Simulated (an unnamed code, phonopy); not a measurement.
# Mg2Ge: optical frequency at Gamma without the LO-TO term, mode 7 against V/V0, fitted and tested on a withheld row

The database entry behind the starting cell differs from later determinations by our own check (0.1 to 0.3 % short, probably kX units), so it need not match the best structure at ambient conditions.

System: Mg2Ge, 2 Mg and 1 Ge in the cell, space group Fm-3m. Cell as run: a = 4.541, b = 4.541, c = 4.541 Å, angles 60.0, 60.0, 60.0°, 3 atoms. From the study “Mg2Ge (Fm-3m): phonons against volume”.

Method: DFT PBE, scalar-relativistic, plane waves, PAW (unnamed code). Settings shared by all rows: cutoff 420 eV, Gaussian occupations.

Results; the value marked ? is withheld:

```
 V/V0  optical frequency at Gamma without the LO-TO term, mode 7 (cm⁻¹)
 0.97                                                            258.56
0.985                                                            253.37
    1                                                            248.33
1.015                                                            243.43
 1.03                                                            238.67
 1.05                                                                 ?
```

Q: Choose a law, fit it, and give the withheld optical frequency at Gamma without the LO-TO term, mode 7 (V/V0 = 1.05).

**Law.** A mode with a constant Grüneisen parameter γ obeys ln ω = const − γ ln V, a straight line in u = ln(V/1.015). In symbols, ln ω = c0 + c1 u, with optical frequency at Gamma without the LO-TO term, mode 7 in cm⁻¹.

**Fit.** Least squares on 5 rows: the means are -0.0151138 for u and 5.51494 for ln ω; the sums about the means are Sxx = 0.00225132 and Sxy = -0.00300238. So c1 = Sxy/Sxx = -1.3336 and c0 = 5.51494 − c1 × (-0.0151138) = 5.49478.

```
 V/V0          u    ln ω  computed      fit  computed − fit
 0.97  -0.045348  5.5551    258.56  258.593          -0.033
0.985  -0.030002  5.5349    253.37  253.355           0.015
    1  -0.014889  5.5148    248.33  248.300           0.030
1.015          0  5.4948    243.43  243.418           0.012
 1.03    0.01467  5.4751    238.67  238.702          -0.032
```

The slope gives γ = −c1 = 1.33: the frequency falls as the cell expands.

**Prediction.** At V/V0 = 1.05, u = 0.033902, the fit gives ln ω = 5.4496, so the law predicts 232.658 cm⁻¹. The computed value is 232.52 cm⁻¹, 0.138 below the prediction (0.1 % of it). The row lies beyond the fitted rows, so this is an extrapolation.

Wall times in the study that this comes from, which may hold more runs than are used here (unnamed code, PBE, Mg2Ge, 3 atoms, cutoff 420 eV), all on 4 threads of Arm Neoverse N1, shared host:

| run | k-mesh | q-mesh | runs | wall time |
| --- | --- | --- | --- | --- |
| SCF | 6×6×6 | – | 1 | 0.75 s |
| cell relaxation | 10×10×10 | – | 1 | 7 s |
| cell relaxation | 12×12×12 | – | 1 | 5 s |
| DFPT phonons | 12×12×12 | 4×4×4 | 6 | 16 to 18 min each |
| SCF | 12×12×12 | – | 5 | 2.2 to 3.1 s each |

[Logs are printed without paths, hosts, clocks, repeated set-up lines and the standing remarks that a program may print on its own settings, such as how far it seeks lower states.]

[Hosts, paths, dates, database ids (printed as entryN), source tags and the programs' standing remarks are cut or masked in the printed files.]

[A step with changed settings may run another functional than the one named; its input shows which.]

[Pressures of single members of a volume series are the stress at the run's cutoff; with an incomplete basis they can lie off −dE/dV of the same runs, and they are not shown converged.]
